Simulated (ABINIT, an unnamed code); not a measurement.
Two runs on NaHO (Cmcm).

```xyz
6
Lattice="1.6843 -5.4513 0.0000 1.6843 5.4513 0.0000 0.0000 0.0000 3.3531" Properties=species:S:1:pos:R:3 pbc="T T T"
Na    1.6843    1.7519    0.8383
Na    1.6843   -1.7519    2.5149
H     1.6843    4.9938    0.8383
H     1.6843   -4.9938    2.5149
O     1.6843   -4.0288    2.5149
O     1.6843    4.0288    0.8383
```

The cell and positions are those that the Materials Project relaxed with its own functionals (PBE, PBE+U or r2SCAN), kept fixed.

The first (ABINIT, G0W0 on LDA, norm-conserving files, 4×4×4 mesh, 90 bands, screening to 141.5 eV, Godby-Needs plasmon pole) moved the gap on the mesh from 2.90 eV to 5.85 eV.

**Question.** What gap does the second give (ABINIT, G0W0 on LDA, norm-conserving files, 4×4×4 mesh, 90 bands, screening to 141.5 eV, Engel-Farid plasmon pole)?

5.89 eV, that is +0.05 eV from the first. These two treatments agree here; that need not hold for other pole counts or grids.

In the G0W0 run levels were corrected at 1 k point alone, so a gap called «on the mesh» is the least over those, and an edge elsewhere would be missed.

The 4×4×4 mesh is coarse for this cell, which bears on the long-range parts of exchange and screening.

Wall times in the study that this comes from, which may hold more runs than are used here (ABINIT, LDA, NaHO, 6 atoms, cutoff 38 Ha), all on 8 MPI ranks of AMD EPYC 9R45 (Zen 5), shared host:

| run | k-mesh | bands | screening cutoff | frequencies | runs | wall time |
| --- | --- | --- | --- | --- | --- | --- |
| SCF | 6×6×6 | – | – | – | 1 | 20 s |
| states at fixed density | 4×4×4 | 207 | – | – | 1 | 85 s |
| screening | 4×4×4 | 90 | 5.2 Ha | plasmon pole | 1 | 44 s |
| G0W0 self-energy | 4×4×4 | 90 | 5.2 Ha | plasmon pole | 2 | 3.8 to 4.2 s each |

Each time is that of one step. Some steps read the files of earlier runs, which need not all be listed here.

[Paths, hosts, dates, memory and timing lines, banners, echoed tables and standing remarks are left out of the program output.]

[Logs are printed without paths, hosts, clocks, repeated set-up lines and the standing remarks that a program may print on its own settings, such as how far it seeks lower states.]

[Runs of the session that timed out or met a known fault of the program may be left out.]

[Hosts, paths, dates, database ids (printed as entryN), source tags and the programs' standing remarks are cut or masked in the printed files.]

[G0W0 gaps are taken among the corrected bands and points alone; a level outside them can change the order at an edge.]

[Where the unnamed code stands beside ABINIT at settings called matched, ABINIT's density can come from a denser mesh and the files from another edition; pairs whose starting gaps differed by over 0.03 eV were left out, so agreement reads better than it is.]
